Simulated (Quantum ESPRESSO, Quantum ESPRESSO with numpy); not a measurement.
# Al2O3: band edges, effective masses and transport, part 6 of 6

Wanted: the gap, valleys, effective masses and constant-relaxation-time transport of Al2O3.

Quantum ESPRESSO 7.5; DFT PBEsol, scalar-relativistic, plane waves, GBRV ultrasoft pseudopotentials.

So far. Step 4 (Ground state): At this level the gap is 4.05 eV on the k-mesh of the self-consistent run, which can miss the band edges. Step 6 (Bands along a path): On this path the gap is direct, 4.05 eV, with the valence top at Γ and the conduction bottom at Γ. The relaxed cell has a = 3.020, c = 17.337 Å (conventional setting).

**9. Effective masses**

Central differences along 13 directions give the curvature at each extremum. Two step lengths are used, which the caption names.

Input file bands.in:

```
&CONTROL
  verbosity = 'high'
  calculation = 'bands'
  prefix      = 'x'
  outdir      = './tmp'
  pseudo_dir  = './pseudo'
/
&SYSTEM
  nbnd = 23
  ibrav       = 0
  nat         = 5
  ntyp        = 2
  ecutwfc     = 45.0
  ecutrho     = 270.0
  occupations = 'fixed'
/
&ELECTRONS
  diago_full_acc = .true.
  diago_thr_init = 1.0d-9
  conv_thr         = 1.0d-12
  mixing_beta      = 0.7
  electron_maxstep = 100
/
ATOMIC_SPECIES
 Al     26.9815  Al.upf
 O      15.9990  O.upf
CELL_PARAMETERS angstrom
     1.510075589    0.871842548    5.778912514
    -1.510075589    0.871842548    5.778912514
     0.000000000   -1.743685096    5.778912514
ATOMIC_POSITIONS crystal
 Al     0.807071171   0.807071171   0.807071171
 Al     0.306718281   0.306718281   0.306718281
 O      0.971782199   0.971782199   0.971782199
 O      0.417903233   0.417903233   0.417903233
 O      0.193524096   0.193524096   0.193524096
K_POINTS crystal
 159
   0.000000000  0.000000000  0.000000000 1
   0.001922688 -0.001922688  0.000000000 1
   0.001110064  0.001110064 -0.002220129 1
   0.007357940  0.007357940  0.007357940 1
   0.002144480 -0.000574612 -0.001569868 1
   0.000574612 -0.002144480  0.001569868 1
   0.006562395  0.003843304  0.005202849 1
  -0.003843304 -0.006562395 -0.005202849 1
      [... 151 more points cut here ...]
```

On the command line:

```sh
OMP_NUM_THREADS=1 mpirun -n 4 pw.x -nk 4 -in bands.in > bands.out
```

Output:

```text
[banner, memory and clock lines left out]
Program PWSCF v.7.5

     Atomic positions and unit cell read from directory:
     ./tmp/x.save/

     Message from routine setup:
     using ibrav=0 with symmetry is DISCOURAGED, use correct ibrav instead

     G-vector sticks info

     bravais-lattice index     =            0
     lattice parameter (alat)  =      11.4069  a.u.
     unit-cell volume          =     308.0567 (a.u.)^3
     number of atoms/cell      =            5
     number of atomic types    =            2
     number of electrons       =        24.00
     number of Kohn-Sham states=           23
     kinetic-energy cutoff     =      45.0000  Ry
     charge density cutoff     =     270.0000  Ry
     Exchange-correlation= SLA  PW   PSX  PSC
                           (   1   4  10   8   0   0   0)

     celldm(1)=  11.406852  celldm(2)=   0.000000  celldm(3)=   0.000000
     celldm(4)=   0.000000  celldm(5)=   0.000000  celldm(6)=   0.000000

     crystal axes: (cart. coord. in units of alat)
               a(1) = (   0.250168   0.144435   0.957369 )
               a(2) = (  -0.250168   0.144435   0.957369 )
               a(3) = (   0.000000  -0.288869   0.957369 )

     reciprocal axes: (cart. coord. in units 2 pi/alat)
               b(1) = (  1.998657  1.153925  0.348177 )
               b(2) = ( -1.998657  1.153925  0.348177 )
               b(3) = (  0.000000 -2.307850  0.348177 )

     PseudoPot. # 1 for Al read from file:
     ./pseudo/Al.upf
     Pseudo is Ultrasoft + core correction, Zval =  3.0
     Using radial grid of  893 points,  3 beta functions with:
                l(1) =   0
                l(2) =   1
                l(3) =   2
     Q(r) pseudized with  8 coefficients,  rinner =    0.900   0.900   0.900
                                                       0.900   0.900

     PseudoPot. # 2 for O  read from file:
     ./pseudo/O.upf
     Pseudo is Ultrasoft + core correction, Zval =  6.0
     Using radial grid of  737 points,  5 beta functions with:
                l(1) =   0
                l(2) =   0
                l(3) =   1
                l(4) =   1
                l(5) =   2
     Q(r) pseudized with  8 coefficients,  rinner =    0.900   0.900   0.900
                                                       0.900   0.900

     atomic species   valence    mass     pseudopotential
     Al                3.00    26.98150     Al( 1.00)
     O                 6.00    15.99900     O ( 1.00)

      6 Sym. Ops. (no inversion) found

   Cartesian axes

     site n.     atom                  positions (alat units)
         1        Al     tau(   1) = (   0.0000000   0.0000000   2.3179938  )
         2        Al     tau(   2) = (   0.0000000  -0.0000000   0.8809274  )
         3        O      tau(   3) = (   0.0000000  -0.0000000   2.7910613  )
         4        O      tau(   4) = (   0.0000000  -0.0000000   1.2002623  )
         5        O      tau(   5) = (  -0.0000000   0.0000000   0.5558217  )

   Crystallographic axes

     site n.     atom                  positions (cryst. coord.)
         1        Al     tau(   1) = (  0.8070712  0.8070712  0.8070712  )
         2        Al     tau(   2) = (  0.3067183  0.3067183  0.3067183  )
         3        O      tau(   3) = (  0.9717822  0.9717822  0.9717822  )
         4        O      tau(   4) = (  0.4179032  0.4179032  0.4179032  )
         5        O      tau(   5) = (  0.1935241  0.1935241  0.1935241  )

     number of k points=   159
                       cart. coord. in units 2pi/alat
        k(    1) = (   0.0000000   0.0000000   0.0000000), wk =   0.0125786
        k(    2) = (   0.0076856  -0.0000000  -0.0000000), wk =   0.0125786
        k(    3) = (   0.0000000   0.0076856  -0.0000000), wk =   0.0125786
        k(    4) = (  -0.0000000  -0.0000000   0.0076856), wk =   0.0125786
        k(    5) = (   0.0054345   0.0054345  -0.0000000), wk =   0.0125786
        k(    6) = (   0.0054345  -0.0054345   0.0000000), wk =   0.0125786
        [...]

                       cryst. coord.
        k(    1) = (   0.0000000   0.0000000   0.0000000), wk =   0.0125786
        k(    2) = (   0.0019227  -0.0019227   0.0000000), wk =   0.0125786
        k(    3) = (   0.0011101   0.0011101  -0.0022201), wk =   0.0125786
        k(    4) = (   0.0073579   0.0073579   0.0073579), wk =   0.0125786
        k(    5) = (   0.0021445  -0.0005746  -0.0015699), wk =   0.0125786
        k(    6) = (   0.0005746  -0.0021445   0.0015699), wk =   0.0125786
        [...]

     Dense  grid:    23085 G-vectors     FFT dimensions: (  60,  60,  60)

     Smooth grid:    12593 G-vectors     FFT dimensions: (  50,  50,  50)

     Dynamical RAM for                 wfc:       0.55 MB

     Dynamical RAM for     wfc (w. buffer):       0.55 MB

     Dynamical RAM for           str. fact:       0.70 MB

     Dynamical RAM for           local pot:       0.00 MB

     Dynamical RAM for          nlocal pot:       1.37 MB

     Dynamical RAM for                qrad:       1.88 MB

     Dynamical RAM for          rho,v,vnew:       6.00 MB

     Dynamical RAM for           G-vectors:       1.42 MB

     Dynamical RAM for          h,s,v(r/c):       0.10 MB

     Dynamical RAM for          <psi|beta>:       0.02 MB

     Dynamical RAM for                 psi:       1.10 MB

     Dynamical RAM for                hpsi:       1.10 MB

     Dynamical RAM for                spsi:       1.10 MB

     Dynamical RAM for      wfcinit/wfcrot:       1.11 MB

     Dynamical RAM for           addusdens:       9.86 MB

     The potential is recalculated from file :
     ./tmp/x.save/charge-density

     Starting wfcs are   20 randomized atomic wfcs +    3 random wfcs

     Band Structure Calculation
     Davidson diagonalization with overlap

     Computing kpt #:     1  of    40 on this pool

     Computing kpt #:     2  of    40 on this pool

     Computing kpt #:     3  of    40 on this pool

     Computing kpt #:     4  of    40 on this pool

     Computing kpt #:     5  of    40 on this pool

     Computing kpt #:     6  of    40 on this pool

     Computing kpt #:     7  of    40 on this pool

     Computing kpt #:     8  of    40 on this pool

     Computing kpt #:     9  of    40 on this pool

     Computing kpt #:    10  of    40 on this pool

     Computing kpt #:    11  of    40 on this pool

     Computing kpt #:    12  of    40 on this pool

     Computing kpt #:    13  of    40 on this pool

     Computing kpt #:    14  of    40 on this pool

     Computing kpt #:    15  of    40 on this pool

     Computing kpt #:    16  of    40 on this pool

[...]
Computing kpt #:    33  of    40 on this pool

     Computing kpt #:    34  of    40 on this pool

     Computing kpt #:    35  of    40 on this pool

     Computing kpt #:    36  of    40 on this pool

     Computing kpt #:    37  of    40 on this pool

     Computing kpt #:    38  of    40 on this pool

     Computing kpt #:    39  of    40 on this pool

     Computing kpt #:    40  of    40 on this pool

     ethr =  1.00E-09,  avg # of iterations = 19.9

     End of band structure calculation

          k = 0.0000 0.0000 0.0000 (  1547 PWs)   bands (ev):

   -12.1665 -10.3784  -9.2661   2.5154   3.0747   3.7175   3.7175   5.6382
     5.6382   6.4962   6.4962   7.5257  11.5757  14.9809  15.1341  19.7055
    19.7055  21.0383  21.1297  21.1297  23.0886  23.3102  23.3102

          k = 0.0077-0.0000-0.0000 (  1545 PWs)   bands (ev):

   -12.1664 -10.3784  -9.2661   2.5151   3.0746   3.7174   3.7175   5.6380
     5.6380   6.4956   6.4962   7.5256  11.5764  14.9813  15.1344  19.7050
    19.7058  21.0321  21.1300  21.1348  23.0880  23.3104  23.3105

          k = 0.0000 0.0077-0.0000 (  1543 PWs)   bands (ev):

   -12.1664 -10.3784  -9.2661   2.5151   3.0746   3.7174   3.7175   5.6380
     5.6380   6.4956   6.4962   7.5256  11.5764  14.9813  15.1344  19.7050
    19.7058  21.0321  21.1300  21.1348  23.0880  23.3104  23.3105

          k =-0.0000-0.0000 0.0077 (  1547 PWs)   bands (ev):

   -12.1664 -10.3789  -9.2658   2.5135   3.0769   3.7175   3.7175   5.6382
     5.6382   6.4961   6.4961   7.5251  11.5763  14.9805  15.1340  19.7055
    19.7055  21.0386  21.1296  21.1296  23.0889  23.3103  23.3103

     [... levels at further points cut ...]
          k = 1.7179 0.5465-0.2185 (  1566 PWs)   bands (ev):

   -11.2723 -10.3037  -8.8420   1.4739   2.3691   2.9407   3.0953   3.6704
     5.1022   5.8932   6.3644   6.9984  14.2314  15.5672  17.4436  18.0349
    19.0193  19.9271  21.2819  21.6588  22.4724  22.9273  24.5680

     XML data file, pseudopotentials, collected wavefunctions
```

It took 38 s on 4 MPI ranks of Arm Neoverse V1, shared host; peak memory 0.09 GiB; 2.5 min of CPU time.

This step gave:

```yaml
gap: 4.050 eV
least_direct_gap_at_the_extrema: 4.050 eV
```

Principal masses from central differences at 0.008 and 0.03 1/Å; none where several bands meet, where no mass tensor could be fitted or where the gap at the point is too small for a parabola; 0.04 and 0.08 1/Å away from Γ, extrapolated to zero step, since the plane-wave count jumps with k. Band extrema:

```csv
band,point,k1,k2,k3,valleys in the zone,degeneracy,E - E_VBM (eV),direct gap there (eV),m1 (m_e),m2 (m_e),m3 (m_e),DOS mass of one valley (m_e),conductivity mass (m_e),non-parabolicity (1/eV)
conduction,Γ,0,0,0,1,1,4.05,4.05,0.341,0.341,0.39,0.357,0.356,-
valence,Γ,0,0,0,1,1,0,4.05,0.369,1.63,1.63,0.994,0.762,-
valence,"(-0.66,-0.5,-0.34)",0.3373,0.5,-0.3373,6,1,-0.5212,7.207,0.907,3.47,5.36,2.56,1.9,-
```

Cartesian directions of the cell. Directional masses, by row:

```csv
band,point,branch from the edge,offset from the edge (eV),m along 100 (m_e),m along 010 (m_e),m along 001 (m_e),m along 110 (m_e),m along 101 (m_e),m along 011 (m_e),m along 111 (m_e)
conduction,Γ,1,0,0.341,0.341,0.39,0.341,0.364,0.364,0.356
valence,Γ,1,0,1.62,1.62,0.369,1.62,0.601,0.601,0.766
valence,"(-0.66,-0.5,-0.34)",1,0,1.67,2.55,1.71,3.16,1.02,3.82,1.94
```

The refined gap is 4.050 eV, within a few meV of the value on the ground-state mesh.

**10. Boltzmann transport at constant relaxation time**

Boltzmann transport with one relaxation time: doping only moves the chemical potential, and τ drops out of the Seebeck and Hall coefficients.

This step: DFT PBEsol, scalar-relativistic, plane waves, GBRV ultrasoft pseudopotentials (Quantum ESPRESSO with numpy post-processing).

Numbers from this step:

* hole density-of-states mass at 300 K: 1.03 m_e, all valleys
* electron density-of-states mass at 300 K: 0.358 m_e, all valleys; rough where light
* gap used: 4.050 eV

Rigid bands, constant relaxation time; rows that the mesh does not resolve are left out; y agrees with x. Transport, by row, the first 40 of 47 rows:

```csv
T (K),"doping (cm^-3, + holes)",mu - E_VBM (eV),S x (uV/K),S z (uV/K),sigma/tau x (1/(Ω m s)),sigma/tau z (1/(Ω m s)),kappa_e/tau x (W/(m K s)),kappa_e/tau z (W/(m K s)),S² sigma/tau x (W/(m K² s)),S² sigma/tau z (W/(m K² s)),"R_H, B along z (cm³/C)",Lorenz number (1e-8 V²/K²),conductivity mass (m_e),minority/majority carriers,mean S with tau ~ 1/DOS (uV/K)
300,-1.00e21,4.871,-10.9,-11.7,5.58e19,4.46e19,4.15e14,3.25e14,6.66e9,6.07e9,-0.00628,2.46,0.541,3.90e-84,-3.6
300,-3.00e20,4.459,-24.9,-25.4,2.03e19,1.70e19,1.47e14,1.22e14,1.25e10,1.09e10,-0.0208,2.41,0.441,1.10e-76,-12.7
300,-1.00e20,4.256,-51.7,-50.9,7.44e18,6.32e18,5.17e13,4.40e13,1.99e10,1.64e10,-0.0623,2.32,0.399,8.40e-73,-31
300,-3.00e19,4.14,-103.9,-103.4,2.35e18,2.01e18,1.51e13,1.29e13,2.54e10,2.15e10,-0.208,2.14,0.378,2.50e-70,-69.6
300,-3.00e18,4.04,-269.9,-270.1,2.42e17,2.08e17,1.38e12,1.17e12,1.76e10,1.51e10,-2.08,1.89,0.367,1.20e-67,-224.8
300,-1.00e18,4.008,-361.6,-361.9,8.07e16,6.93e16,4.52e11,3.85e11,1.06e10,9.07e9,-6.25,1.86,0.366,1.20e-66,-315.2
300,-1.00e17,3.947,-558.7,-559,8.08e15,6.93e15,4.50e10,3.83e10,2.52e9,2.17e9,-62.6,1.85,0.366,1.30e-64,-511.6
300,1.00e17,0.1439,697,692.1,1.60e15,6.49e15,9.37e9,3.42e10,7.77e8,3.11e9,62.9,1.82,0.872,1.30e-64,638.5
300,1.00e18,0.0841,498.9,494,1.60e16,6.49e16,9.38e10,3.43e11,3.98e9,1.58e10,6.29,1.82,0.873,1.30e-66,440.5
300,3.00e18,0.0551,405.1,399.9,4.78e16,1.94e17,2.82e11,1.03e12,7.85e9,3.11e10,2.1,1.83,0.875,1.40e-67,346.9
300,1.00e19,0.0217,304.2,298.4,1.58e17,6.43e17,9.44e11,3.45e12,1.47e10,5.73e10,0.629,1.85,0.88,1.10e-68,246.5
300,3.00e19,-0.0129,217,209.8,4.68e17,1.89e18,2.87e12,1.04e13,2.21e10,8.33e10,0.209,1.9,0.896,1.00e-69,160.8
300,1.00e20,-0.0639,135,124.3,1.51e18,5.91e18,9.82e12,3.50e13,2.75e10,9.13e10,0.0628,2.04,0.947,4.20e-71,82.6
300,3.00e20,-0.1381,81.1,66.4,4.33e18,1.52e19,3.01e13,9.86e13,2.85e10,6.72e10,0.021,2.21,1.06,7.90e-73,35.2
300,1.00e21,-0.276,46.9,29.7,1.34e19,3.51e19,9.83e13,2.47e14,2.96e10,3.10e10,0.00616,2.39,1.36,1.10e-75,3.6
600,-1.00e21,4.867,-25.7,-23.6,5.59e19,4.43e19,8.07e14,6.36e14,3.70e10,2.47e10,-0.00625,2.4,0.542,1.10e-42,-7.4
600,-3.00e20,4.453,-52.1,-50.5,2.01e19,1.68e19,2.80e14,2.32e14,5.46e10,4.28e10,-0.0208,2.32,0.445,1.10e-38,-26.3
600,-1.00e20,4.245,-97.5,-96.4,7.31e18,6.20e18,9.44e13,7.95e13,6.95e10,5.76e10,-0.0625,2.15,0.406,1.90e-36,-62.9
600,-3.00e19,4.116,-174.1,-173.1,2.29e18,1.95e18,2.71e13,2.30e13,6.94e10,5.86e10,-0.208,1.97,0.388,7.50e-35,-130
600,-1.00e19,4.038,-259.1,-258.2,7.74e17,6.62e17,8.79e12,7.45e12,5.19e10,4.41e10,-0.625,1.89,0.383,1.00e-33,-210.8
600,-3.00e18,3.968,-359.2,-358.4,2.33e17,2.00e17,2.60e12,2.21e12,3.01e10,2.57e10,-2.08,1.85,0.38,1.30e-32,-309.2
600,-1.00e18,3.909,-452.7,-452,7.79e16,6.67e16,8.65e11,7.33e11,1.60e10,1.36e10,-6.25,1.84,0.38,1.20e-31,-402.3
600,-1.00e17,3.789,-650.7,-650,7.80e15,6.68e15,8.63e10,7.31e10,3.30e9,2.82e9,-62.5,1.84,0.38,1.30e-29,-600
600,1.00e17,0.3478,805.9,784.1,1.48e15,5.45e15,1.89e10,5.38e10,9.65e8,3.35e9,62.9,1.81,1,1.30e-29,729
600,1.00e18,0.2286,607.6,585.8,1.48e16,5.45e16,1.89e11,5.38e11,5.48e9,1.87e10,6.29,1.81,1,1.30e-31,530.8
600,3.00e18,0.1714,513.3,491.4,4.45e16,1.63e17,5.67e11,1.61e12,1.17e10,3.94e10,2.1,1.81,1.01,1.40e-32,436.4
600,1.00e19,0.1078,410.6,388.4,1.48e17,5.42e17,1.89e12,5.37e12,2.50e10,8.17e10,0.628,1.82,1.01,1.20e-33,333.7
600,3.00e19,0.0472,318.8,296,4.42e17,1.60e18,5.70e12,1.61e13,4.49e10,1.40e11,0.209,1.84,1.02,1.30e-34,242.1
600,1.00e20,-0.0277,224.4,199.6,1.45e18,5.09e18,1.92e13,5.32e13,7.30e10,2.03e11,0.0627,1.91,1.06,8.80e-36,148
600,3.00e20,-0.1161,151.3,122.9,4.22e18,1.35e19,5.88e13,1.53e14,9.66e10,2.05e11,0.0208,2.06,1.15,5.30e-37,74.8
600,1.00e21,-0.2577,97.9,64.6,1.31e19,3.26e19,2.00e14,4.35e14,1.25e11,1.36e11,0.00599,2.37,1.44,1.00e-38,14.7
900,-1.00e21,4.86,-38.6,-35.2,5.55e19,4.38e19,1.18e15,9.15e14,8.26e10,5.42e10,-0.00626,2.35,0.546,1.10e-28,-11.2
900,-3.00e20,4.442,-76.7,-74.4,1.99e19,1.65e19,3.97e14,3.26e14,1.17e11,9.12e10,-0.0209,2.21,0.451,7.80e-26,-41.1
900,-1.00e20,4.225,-135.7,-133.9,7.15e18,6.04e18,1.32e14,1.09e14,1.32e11,1.08e11,-0.0626,2.03,0.415,3.90e-24,-92.5
900,-3.00e19,4.076,-222.3,-220.7,2.22e18,1.89e18,3.83e13,3.20e13,1.10e11,9.20e10,-0.209,1.91,0.4,8.80e-23,-173.2
900,-1.00e19,3.974,-311.4,-309.9,7.50e17,6.38e17,1.26e13,1.05e13,7.27e10,6.13e10,-0.626,1.86,0.396,9.90e-22,-259.9
900,-3.00e18,3.875,-413.1,-411.6,2.26e17,1.92e17,3.75e12,3.14e12,3.85e10,3.26e10,-2.09,1.84,0.394,1.20e-20,-360.6
900,-1.00e18,3.788,-507.1,-505.7,7.54e16,6.42e16,1.25e12,1.05e12,1.94e10,1.64e10,-6.26,1.83,0.393,1.10e-19,-454.4
900,-1.00e17,3.608,-705.3,-703.9,7.54e15,6.42e15,1.25e11,1.05e11,3.75e9,3.18e9,-62.6,1.83,0.393,1.10e-17,-652.5
900,1.00e17,0.5801,882.6,844.3,1.39e15,4.43e15,2.98e10,6.63e10,1.08e9,3.16e9,61.7,1.94,1.17,1.10e-17,783.9
```

Mean of the diagonal. Table of Seebeck coefficient by p-type doping:

```csv
p-type doping (cm^-3),300 K (μV/K),600 K (μV/K),900 K (μV/K)
1.0e17,695,799,870
1.0e18,497,600,672
3.0e18,403,506,577
1.0e19,302,403,474
3.0e19,215,311,381
1.0e20,131,216,282
3.0e20,76.2,142,202
1.0e21,41.2,86.8,135
```

The density of states has structure finer than the step of the table below, so its rows give means over 0.25 eV, whole bins alone (the curve runs from -1.5 to 5.54 eV). Peaks (eV: height): -1.060: 5.35.

Table of density of states by energy, zero at the valence-band maximum; means over each step:

```csv
energy (eV),density of states (states/eV/cell)
-1.25,4.43
-1.00,4.16
-0.75,2.96
-0.50,1.54
-0.25,0.292
0.00,0.0443
0.25,0
0.50,0
0.75,0
1.00,0
1.25,0
1.50,0
1.75,0
2.00,0
2.25,0
2.50,0
2.75,0
3.00,0
3.25,0
3.50,0
3.75,0
4.00,0.00409
4.25,0.0335
4.50,0.0593
4.75,0.0869
5.00,0.119
5.25,0.160
```

Settings: bands on 12×12×12 points, 1081 star functions (5 a point), sums on 88×88×88; no shift of the gap.

The thermal density-of-states mass of electrons, 0.36 mₑ, agrees with 0.36 mₑ from the curvature and the valley count.

**11. Summary of results**

- gap: 4.050 eV, direct
- valence-band maximum: Γ
- conduction-band minimum: Γ
- electron masses (mₑ): 0.341, 0.341, 0.39
- hole masses (mₑ): 0.369, 1.63, 1.63
- Seebeck coefficient at 300 K, p-type 1e19 cm⁻³ (x, y, z): 304, 304, 298 µV/K

What this shows: Al2O3 has a direct gap of 4.05 eV at this level, from Γ to Γ, with conductivity masses of 0.36 mₑ (from the curvature) for electrons and 0.76 mₑ for holes. The conduction valley is nearly isotropic. At 1e20 cm⁻³ and 300 K the power factor over τ is larger for holes, by a factor of 2.6; equal relaxation times are assumed, which favours heavy bands. Between 1e17 and 1e18 cm⁻³ the Seebeck coefficient of holes falls by 198 µV/K, the (k/e) ln 10 = 198 µV/K a decade of a non-degenerate gas. The Lorenz number goes from 1.82 there (1.86 for one parabolic band at constant τ) to 2.39 at 1e21 cm⁻³, near the degenerate limit of 2.44, in 1e-8 V²/K². Semilocal functionals usually give gaps that are too small, and light masses that are too light along with them.

[Launcher and loader lines and one remark on files are left out of these logs.]

[Logs are printed without paths, hosts, clocks, repeated set-up lines and the standing remarks that a program may print on its own settings, such as how far it seeks lower states.]

[Hosts, paths, dates, database ids (printed as entryN), source tags and the programs' standing remarks are cut or masked in the printed files.]
